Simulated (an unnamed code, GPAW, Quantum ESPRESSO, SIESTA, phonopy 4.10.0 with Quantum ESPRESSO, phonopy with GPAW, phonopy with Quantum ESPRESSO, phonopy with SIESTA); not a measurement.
## ZrS2 (P-3m1): frozen phonons in the unit cell

Wanted: relaxed cell and Γ modes of ZrS2 (P-3m1), from more than one program.

Main program and level: Quantum ESPRESSO 7.5; DFT LDA, scalar-relativistic, plane waves, JTH PAW pseudopotentials (first level).

### 1. The starting structure

It takes space group P-3m1 (No. 164, trigonal). Conventional cell: a = 3.691 Å, b = 3.691 Å, c = 6.041 Å, α = 90.00°, β = 90.00°, γ = 120.00°. Nearest to Zr lie 6 S at 2.57 Å. Nearest to S lie 3 Zr at 2.57 Å. Farther neighbours and most contacts between anions are not listed.

### 2. A probe with smearing

A cheap run with smearing and empty bands tells whether the crystal has a gap, which sets the smearing width and the k meshes later on.

This step: DFT LDA, scalar-relativistic, plane waves, PAW; PAW set soft_1 (unnamed code).

Input file input.yaml:

```yaml
crystal:
  lattice:
    - [3.6913825498, 0.0, 0.0]
    - [-1.8456912749, 3.1968310632, 0.0]
    - [0.0, 0.0, 6.04107701]
  atoms:
    - { symbol: Zr, position: [0.0, 0.0, 0.0] }
    - { symbol: S, position: [0.66666667, 0.33333333, 0.76209003] }
    - { symbol: S, position: [0.33333333, 0.66666667, 0.23790997] }
kpoints:
  mp_grid: { grid: [6, 6, 4] }
hamiltonian:
  xc: lda
  pseudopotentials: { kind: paw, paw: { folder: soft_1 }, xc_functional: pbe }
scf:
  occupations: { method: gaussian, width: 0.1 }
output:
  forces: true
  stress: true
  eigenvalues: true
```

On the command line:

```console
$ dft run input.yaml --threads 4 --pin off --max-ram 9216MiB --backend cpu --events-out ev --progress --plain --runs-dir out
```

Numbers of over 12 decimals in the logs are rounded to 6 here.

Log:

```text
Engine: dft, x86_64-unknown-linux-gnu
Pseudopotentials: kind: paw
Pseudopotential: Zr, paw, valence charge 12, recommended cutoff 420 eV (normal), soft_1/Zr.paw
Pseudopotential: S, paw, valence charge 6, recommended cutoff 420 eV (normal), soft_1/S.paw
Functional definition: SPW92
  exchange = slater_x
  correlation = pw_c
Crystal: 3 atoms, lattice volume = 71.289 Å³
Basis set: ecut = 420 eV, 1389 PW (Γ)
Bands: 16, of which v1, the nominal top of the filled ones, is band 12 counted from 1 (11 counted from 0)
Symmetry: 12 space group operations
Space group: P-3m1 (ITA 164), of the structure as read, at distance tolerance 4.1e-5 Å
k-points: 24 of 144
Non-local potential: Zr, projectors of the file, l = 0: 3, l = 1: 2, l = 2: 2, l = 3: 1
Non-local potential: S, projectors of the file, l = 0: 2, l = 1: 2, l = 2: 1
PAW form: soft (Blöchl's): semilocal exchange-correlation on the pseudo side does not see the compensation charge
[...]
E_ewald      = -1268.283280
  E_core_change = 0.676796  (= ΣΔE_core)
  E_smearing   = -0.000000  (= −TS)
  E_closure    = -0.000000  (closes the sum)
  Σ components = -5821.200196   (vs F -5821.200196, Δ=0.00e0)
--- Forces (eV/Å), atoms counted from 1 ---
  atom   1  Zr     0.00000000    -0.00000000     0.00000000
  atom   2  S      0.00000000     0.00000000     0.30516030
  atom   3  S      0.00000000    -0.00000000    -0.30516030
  max |Σ_I F_I| component: 5.92e-31 eV/Å
--- Stress (GPa, compression-positive) ---
       -5.000354       0.000000      -0.000000
       -0.000000      -5.000354       0.000000
       -0.000000       0.000000      -3.423891
  P = ⅓ Tr σ = -4.4749 GPa (-44.749 kbar)
--- Band table (eV; the first three rows and the last of 24) ---
  k-point 0: bands = [... 8 lower, 3.4262, 6.1335, 6.1335, 6.1628, 7.6878, 7.6878, 8.5150, 11.1780]
  k-point 1: bands = [... 8 lower, 3.4399, 5.3930, 6.0829, 6.0829, 7.6744, 7.6744, 8.7329, 11.3231]
  k-point 2: bands = [... 8 lower, 3.4540, 4.5565, 6.0334, 6.0334, 7.6608, 7.6608, 8.8407, 11.4776]
  k-point 23: bands = [... 8 lower, 3.1246, 4.3274, 4.4628, 4.4628, 8.3854, 9.0362, 9.0362, 11.6687]
[key lines of the parts left out:]
SCF converged after 8 iterations
Free energy (F): -5821.200196 eV
Fermi energy:    6.647694 eV
```

Elapsed: 2.2 s, on 4 threads of Intel Xeon at 2.50GHz (Skylake/Cascade Lake), shared host; peak memory 0.34 GiB.

Worked out from the results:

```
pressure          : -4.475 GPa
gap on the k-mesh : 0.9498 eV
volume per atom   : 23.76 Å³
```

A gap of 0.95 eV opens on this mesh, so the crystal is taken as an insulator; the start stands at -4.5 GPa.

### 3. The level's own cell, Quantum ESPRESSO LDA

A level has its own equilibrium cell, which is sought here; levels that aren't relaxed below take the first one's cell. Plane waves with JTH PAW potentials: the basis doesn't move with the atoms and converges with the cutoff.

This step: DFT LDA, scalar-relativistic, plane waves, JTH PAW pseudopotentials (Quantum ESPRESSO 7.5).

Input file relax.py:

```python
import os
import numpy as np
from ase.io import read, write
from ase.calculators.espresso import Espresso, EspressoProfile
from ase.constraints import FixSymmetry
from ase.optimize import BFGS
from ase.filters import FrechetCellFilter

def calculator(label):
    return Espresso(profile=EspressoProfile(command='mpirun -n 4 pw.x -nk 4', pseudo_dir=os.path.abspath('pseudo')), directory=label,
                    pseudopotentials={'Zr': 'Zr.upf', 'S': 'S.upf'}, kpts=(9, 9, 4),
                    input_data=dict(ecutwfc=54.0, ecutrho=270.0, occupations='smearing', smearing='gaussian', degauss=0.002, conv_thr=1e-10,
                                    mixing_beta=0.7, electron_maxstep=200, tprnfor=True, tstress=True))

atoms = read('POSCAR')
atoms.set_constraint(FixSymmetry(atoms, symprec=1e-3))
atoms.calc = calculator('relax')
opt = BFGS(FrechetCellFilter(atoms), trajectory='relax.traj')
if not opt.run(fmax=0.002, steps=80):
    raise RuntimeError('relaxation not converged')
print('cell', atoms.cell.cellpar().round(4), 'volume per atom', round(atoms.get_volume() / len(atoms), 4))
```

Input file POSCAR:

```
Zr S 
 1.0000000000000000
     3.6913825498000001    0.0000000000000000    0.0000000000000000
    -1.8456912749000001    3.1968310631999999    0.0000000000000000
     0.0000000000000000    0.0000000000000000    6.0410770100000004
 Zr  S  
   1   2
Direct
  0.0000000000000000  0.0000000000000000  0.0000000000000000
  0.6666666700000000  0.3333333300000000  0.7620900300000001
  0.3333333299999999  0.6666666699999999  0.2379099700000000
```

On the command line:

```console
$ python relax.py
```

Log:

```text
[banners, grids, parts of the stress and lines that vanish by symmetry left out]
[clock times left out]
Step          Energy          fmax
BFGS:    0    -5813.109310        0.769092
BFGS:    1    -5813.129458        0.604061
BFGS:    2    -5813.155648        0.287476
BFGS:    3    -5813.158086        0.268550
[...]
BFGS:    9    -5813.194284        0.014714
BFGS:   10    -5813.194325        0.000988
cell [  3.5953   3.5953   5.6518  90.      90.     120.    ] volume per atom 21.0898
```

Relaxation path:

| step | energy less that of the first step (eV) | largest force (eV/Å) | volume (Å³) |
| --- | --- | --- | --- |
| 1 | 0.0000 | 0.3027 | 71.29 |
| 2 | -0.0201 | 0.1526 | 70.60 |
| 3 | -0.0463 | 0.2902 | 68.51 |
| 4 | -0.0488 | 0.2711 | 68.37 |
| 5 | -0.0642 | 0.0200 | 66.51 |
| 6 | -0.0647 | 0.0299 | 66.52 |
| 7 | -0.0731 | 0.1152 | 65.96 |
| 8 | -0.0807 | 0.1415 | 64.53 |
| 9 | -0.0837 | 0.0825 | 63.53 |
| 10 | -0.0850 | 0.0100 | 63.26 |
| 11 | -0.0850 | 0.0004 | 63.27 |

| conventional cell, symmetrised | before | after | change |
| --- | --- | --- | --- |
| a (Å) | 3.691 | 3.595 | -2.6 % |
| b (Å) | 3.691 | 3.595 | -2.6 % |
| c (Å) | 6.041 | 5.652 | -6.4 % |
| volume (Å³/atom) | 23.76 | 21.09 | -11.2 % |

The atoms that moved most (Å, as changes of fractional coordinates times the final cell):

| atom | dx | dy | dz | length |
| --- | --- | --- | --- | --- |
| S3 | 0.000 | 0.000 | 0.106 | 0.106 |
| S2 | 0.000 | 0.000 | -0.106 | 0.106 |

The relaxed structure:

```cif
data_structure
_symmetry_space_group_name_H-M 'P 1'
_symmetry_Int_Tables_number 1
_cell_length_a 3.5953
_cell_length_b 3.5953
_cell_length_c 5.6518
_cell_angle_alpha 90.000
_cell_angle_beta 90.000
_cell_angle_gamma 120.000
_cell_volume 63.27
loop_
_atom_site_label
_atom_site_type_symbol
_atom_site_fract_x
_atom_site_fract_y
_atom_site_fract_z
_atom_site_occupancy
Zr1 Zr 0.00000 0.00000 0.00000 1
S2 S 0.66667 0.33333 0.74325 1
S3 S 0.33333 0.66667 0.25675 1
```

Worked out from the results:

```yaml
volume_per_atom: 21.09 Å³
```

The cutoff is raised for this step, since the stress converges more slowly than the forces and a low one would shrink the cell.

### 4. Displaced cells, Quantum ESPRESSO LDA (own cell)

At the zone centre all cells move alike, so single atoms of the unit cell are moved, by 0.02 Å along the few directions that symmetry leaves unlike.

Input file forces.py:

```python
import os
import numpy as np
from ase.io import read, write
from ase.calculators.espresso import Espresso, EspressoProfile
from glob import glob

def calculator(label):
    return Espresso(profile=EspressoProfile(command='mpirun -n 4 pw.x -nk 4', pseudo_dir=os.path.abspath('pseudo')), directory=label,
                    pseudopotentials={'Zr': 'Zr.upf', 'S': 'S.upf'}, kpts=(9, 9, 4),
                    input_data=dict(ecutwfc=40.0, ecutrho=200.0, occupations='smearing', smearing='gaussian', degauss=0.002, conv_thr=1e-10,
                                    mixing_beta=0.7, electron_maxstep=200, tprnfor=True, tstress=False))

forces = []
for name in sorted(glob('POSCAR-*')):
    atoms = read(name, format='vasp')
    atoms.calc = calculator(name.replace('POSCAR', 'disp'))
    forces.append(atoms.get_forces())
    print(name, 'energy', round(atoms.get_potential_energy(), 6), 'eV  largest force', round(float(abs(forces[-1]).max()), 5), 'eV/A', flush=True)
np.save('forces.npy', np.array(forces))
```

Input file POSCAR:

```
Zr S 
 1.0000000000000000
     3.5953342275424944    0.0000000000000000    0.0000000000000000
    -1.7976671137712472    3.1136507761475012    0.0000000000000000
     0.0000000000000000    0.0000000000000000    5.6517698999999988
 Zr  S  
   1   2
Direct
  0.0000000000000000  0.0000000000000000  0.0000000000000000
  0.6666666666666666  0.3333333333333333  0.7432491000000000
  0.3333333333333333  0.6666666666666666  0.2567509000000000
```

Input file displace.py:

```python
import phonopy
from phonopy.interface.calculator import read_crystal_structure, write_supercells_with_displacements

cell, info = read_crystal_structure('POSCAR', interface_mode='vasp')
ph = phonopy.Phonopy(cell, supercell_matrix=[1, 1, 1], primitive_matrix='P')
ph.generate_displacements(distance=0.02)
write_supercells_with_displacements('vasp', ph.supercell, ph.supercells_with_displacements)
ph.save('phonopy_disp.yaml')
print(len(ph.supercells_with_displacements), 'displaced supercells of', len(ph.supercell), 'atoms')
```

On the command line:

```console
$ python displace.py
$ python forces.py
```

Log:

```text
POSCAR-001 energy -5813.179308 eV  largest force 0.24931 eV/A
POSCAR-002 energy -5813.179955 eV  largest force 0.16592 eV/A
POSCAR-003 energy -5813.179965 eV  largest force 0.16419 eV/A
```

The largest force components lie between 0.16 and 0.25 eV/Å. The forces are taken at 40 Ry, well under the cutoff of the relaxation, so they carry a larger basis error.

### 5. Force constants by phonopy, Quantum ESPRESSO LDA (own cell)

Forces over shifts give the constants, symmetry fills in the rest, and the drift of the forces is removed so that the acoustic modes vanish at Γ.

Input file phonons.py:

```python
import numpy as np
import phonopy

ph = phonopy.load('phonopy_disp.yaml', produce_fc=False, is_nac=False)
f = np.load('forces.npy')
ph.forces = f - f.mean(axis=1, keepdims=True)
ph.produce_force_constants()
ph.symmetrize_force_constants()
ph.run_qpoints([[0, 0, 0]])
print('THz', np.round(ph.qpoints.frequencies[0], 3))
ph.set_irreps([0, 0, 0], degeneracy_tolerance=0.05)
ph.show_irreps()
```

On the command line:

```console
$ python phonons.py
```

Log:

```text
THz [-0.    -0.     0.     4.947  4.947  7.659  7.659  9.634  9.792]

-------------------------------
  Irreducible representations
-------------------------------
q-point: [0. 0. 0.]
Point group: -3m
Point group at q-point: -3m

Original rotation matrices:

     1         2         3         4         5         6
 --------  --------  --------  --------  --------  --------
  1  0  0  -1  0  0   0 -1  0   0  1  0  -1  1  0   1 -1  0
  0  1  0   0 -1  0   1 -1  0  -1  1  0  -1  0  0   1  0  0
  0  0  1   0  0 -1   0  0  1   0  0 -1   0  0  1   0  0 -1

     7         8         9        10        11        12
 --------  --------  --------  --------  --------  --------
  0  1  0   0 -1  0   1 -1  0  -1  1  0  -1  0  0   1  0  0
  1  0  0  -1  0  0   0 -1  0   0  1  0  -1  1  0   1 -1  0
  0  0 -1   0  0  1   0  0 -1   0  0  1   0  0 -1   0  0  1

Transformation matrix:

 1.000 -0.000  0.000
 0.000  1.000  0.000
 0.000  0.000  1.000

Rotation matrices after transformation matrix:

     E         i        C3        S6        C3        S6
 --------  --------  --------  --------  --------  --------
  1  0  0  -1  0  0   0 -1  0   0  1  0  -1  1  0   1 -1  0
  0  1  0   0 -1  0   1 -1  0  -1  1  0  -1  0  0   1  0  0
  0  0  1   0  0 -1   0  0  1   0  0 -1   0  0  1   0  0 -1

    C2'       sgd       C2'       sgd       C2'       sgd
 --------  --------  --------  --------  --------  --------
  0  1  0   0 -1  0   1 -1  0  -1  1  0  -1  0  0   1  0  0
  1  0  0  -1  0  0   0 -1  0   0  1  0  -1  1  0   1 -1  0
  0  0 -1   0  0  1   0  0 -1   0  0  1   0  0 -1   0  0  1

Character table:

  1 (  -0.000): Not found. Try adjusting tolerance value in IRREPS.
    ( 3,   0.0) ( 3, 180.0) ( 0,   0.0) ( 0,   0.0) ( 0,   0.0) ( 0,   0.0)
    ( 1, 180.0) ( 1,   0.0) ( 1, 180.0) ( 1,   0.0) ( 1, 180.0) ( 1,   0.0)

  4 (   4.947): Eu
    ( 2,   0.0) ( 2, 180.0) ( 1, 180.0) ( 1,   0.0) ( 1, 180.0) ( 1,   0.0)
    ( 0,   0.0) ( 0,   0.0) ( 0,   0.0) ( 0,   0.0) ( 0,   0.0) ( 0,   0.0)

  6 (   7.659): Eg
    ( 2,   0.0) ( 2,   0.0) ( 1, 180.0) ( 1, 180.0) ( 1, 180.0) ( 1, 180.0)
    ( 0,   0.0) ( 0,   0.0) ( 0,   0.0) ( 0,   0.0) ( 0,   0.0) ( 0,   0.0)

  8 (   9.634): A1g
    ( 1,   0.0) ( 1,   0.0) ( 1,   0.0) ( 1,   0.0) ( 1,   0.0) ( 1,   0.0)
    ( 1,   0.0) ( 1,   0.0) ( 1,   0.0) ( 1,   0.0) ( 1,   0.0) ( 1,   0.0)

  9 (   9.792): A2u
    ( 1,   0.0) ( 1, 180.0) ( 1,   0.0) ( 1, 180.0) ( 1,   0.0) ( 1, 180.0)
    ( 1, 180.0) ( 1,   0.0) ( 1, 180.0) ( 1,   0.0) ( 1, 180.0) ( 1,   0.0)
```

Numbers from this step:

```yaml
highest_optical_zone_centre_mode_no_lo_to_term: 326.6 cm⁻¹
lowest_optical_zone_centre_mode: 165.0 cm⁻¹
```

No LO-TO term; unit eigenvectors of the mass-weighted matrix. The modes at Γ (shares of kinetic energy by element, %):

| mode | frequency (cm⁻¹) | Zr % | S % |
| --- | --- | --- | --- |
| 1 | 0.0 | 59 | 41 |
| 2 | 0.0 | 59 | 41 |
| 3 | 0.0 | 59 | 41 |
| 4 | 165.0 | 41 | 59 |
| 5 | 165.0 | 41 | 59 |
| 6 | 255.5 | 0 | 100 |
| 7 | 255.5 | 0 | 100 |
| 8 | 321.4 | 0 | 100 |
| 9 | 326.6 | 41 | 59 |

Displacements in mode 5 (165.0 cm⁻¹), the largest set to 1:
```
Zr1  0.00  0.70  0.00
S2   0.00 -1.00  0.00
S3   0.00 -1.00  0.00
```

Displacements in mode 9 (326.6 cm⁻¹), the largest set to 1:
```
Zr1  0.00  0.00  0.70
S2   0.00  0.00 -1.00
S3   0.00  0.00 -1.00
```

The lowest optical mode at Γ lies at 165 cm⁻¹.

### 6. The level's own cell, GPAW LDA

A level has its own equilibrium cell, which is sought here; levels that aren't relaxed below take the first one's cell. Plane waves don't move with the atoms and converge with the cutoff; the PAW setups add fixed atomic parts.

This step: DFT LDA, scalar-relativistic, plane waves, GPAW PAW setups (GPAW 26.7.0).

Input file relax.py:

```python
import os
import numpy as np
from ase.io import read, write
from gpaw import GPAW, PW, FermiDirac
from ase.constraints import FixSymmetry
from ase.optimize import BFGS
from ase.filters import FrechetCellFilter

def calculator(label):
    return GPAW(mode=PW(650), xc='LDA', kpts={'size': (9, 9, 6), 'gamma': True}, occupations=FermiDirac(0.01),
                convergence={'forces': 1e-4, 'density': 1e-7}, maxiter=200, txt=label + '.txt')

atoms = read('POSCAR')
atoms.set_constraint(FixSymmetry(atoms, symprec=1e-3))
atoms.calc = calculator('relax')
opt = BFGS(FrechetCellFilter(atoms), trajectory='relax.traj')
if not opt.run(fmax=0.002, steps=80):
    raise RuntimeError('relaxation not converged')
print('cell', atoms.cell.cellpar().round(4), 'volume per atom', round(atoms.get_volume() / len(atoms), 4))
```

POSCAR is that of step 4.

On the command line:

```console
$ mpirun -n 4 gpaw python relax.py
```

Log:

```text
[clock times left out]
Step          Energy          fmax
BFGS:    0      -22.351293        0.058898
BFGS:    1      -22.351434        0.042678
BFGS:    2      -22.351526        0.009490
BFGS:    3      -22.351528        0.009275
BFGS:    4      -22.351511        0.004601
BFGS:    5      -22.351510        0.004958
BFGS:    6      -22.351503        0.006127
BFGS:    7      -22.351492        0.004678
BFGS:    8      -22.351490        0.001580
cell [  3.5902   3.5902   5.6412  90.      90.     120.    ] volume per atom 20.9904
cell [  3.5902   3.5902   5.6412  90.      90.     120.    ] volume per atom 20.9904
cell [  3.5902   3.5902   5.6412  90.      90.     120.    ] volume per atom 20.9904
cell [  3.5902   3.5902   5.6412  90.      90.     120.    ] volume per atom 20.9904
```

Relaxation path:

| step | energy less that of the first step (eV) | largest force (eV/Å) | volume (Å³) |
| --- | --- | --- | --- |
| 1 | 0.0000 | 0.0445 | 63.27 |
| 2 | -0.0001 | 0.0273 | 63.22 |
| 3 | -0.0002 | 0.0095 | 63.10 |
| 4 | -0.0002 | 0.0093 | 63.10 |
| 5 | -0.0002 | 0.0017 | 63.02 |
| 6 | -0.0002 | 0.0011 | 63.02 |
| 7 | -0.0002 | 0.0026 | 63.00 |
| 8 | -0.0002 | 0.0032 | 62.99 |
| 9 | -0.0002 | 0.0016 | 62.97 |

| conventional cell, symmetrised | before | after | change |
| --- | --- | --- | --- |
| a (Å) | 3.595 | 3.590 | -0.1 % |
| b (Å) | 3.595 | 3.590 | -0.1 % |
| c (Å) | 5.652 | 5.641 | -0.2 % |
| volume (Å³/atom) | 21.09 | 20.99 | -0.5 % |

The relaxed structure:

```
Zr S
1.0
     3.59019    0.00000    0.00000
    -1.79510    3.10920    0.00000
     0.00000    0.00000    5.64124
Zr S
1 2
Direct
  0.00000 0.00000 0.00000
  0.66667 0.33333 0.74303
  0.33333 0.66667 0.25697
```

Worked out from the results:

- volume per atom: 20.99 Å³

Its volume is 0.5 % below that of the first level. The cutoff is raised for this step, since the stress converges more slowly than the forces and a low one would shrink the cell.

### 7. Displaced cells, GPAW LDA (own cell)

Input file forces.py:

```python
import os
import numpy as np
from ase.io import read, write
from gpaw import GPAW, PW, FermiDirac
from glob import glob
from ase.parallel import parprint, world

def calculator(label):
    return GPAW(mode=PW(600), xc='LDA', kpts={'size': (9, 9, 6), 'gamma': True}, occupations=FermiDirac(0.01),
                convergence={'forces': 1e-4, 'density': 1e-7}, maxiter=200, txt=label + '.txt')

forces = []
for name in sorted(glob('POSCAR-*')):
    atoms = read(name, format='vasp')
    atoms.calc = calculator(name.replace('POSCAR', 'disp'))
    forces.append(atoms.get_forces())
    parprint(name, 'energy', round(atoms.get_potential_energy(), 6), 'eV  largest force', round(float(abs(forces[-1]).max()), 5), 'eV/A', flush=True)
if world.rank == 0:
    np.save('forces.npy', np.array(forces))
```

Input file POSCAR:

```
Zr S 
 1.0000000000000000
     3.5901934064090351    0.0000000000000000    0.0000000000000000
    -1.7950967032045178    3.1091986944496135    0.0000000000000000
     0.0000000000000000    0.0000000000000000    5.6412430000000002
 Zr  S  
   1   2
Direct
  0.0000000000000000  0.0000000000000000  0.0000000000000000
  0.6666666666666667  0.3333333333333333  0.7430290000000001
  0.3333333333333334  0.6666666666666666  0.2569710000000000
```

displace.py is that of step 4.

On the command line:

```console
$ python displace.py
$ mpirun -n 4 gpaw python forces.py
```

Log:

```text
POSCAR-001 energy -22.344593 eV  largest force 0.24716 eV/A
POSCAR-002 energy -22.345224 eV  largest force 0.16501 eV/A
POSCAR-003 energy -22.345218 eV  largest force 0.16422 eV/A
```

Worked out from the results:

| Item | Value |
| --- | --- |
| net force left over, by displaced cell | 0, 1.00e-5, 0 eV/Å |

The largest force components lie between 0.16 and 0.25 eV/Å.

[end of part 1 of 2]

[Host names and launcher messages were left out of these logs when they were recorded.]

[Logs are printed without paths, hosts, clocks, repeated set-up lines and the standing remarks that a program may print on its own settings, such as how far it seeks lower states.]

[Hosts, paths, dates, database ids (printed as entryN), source tags and the programs' standing remarks are cut or masked in the printed files.]
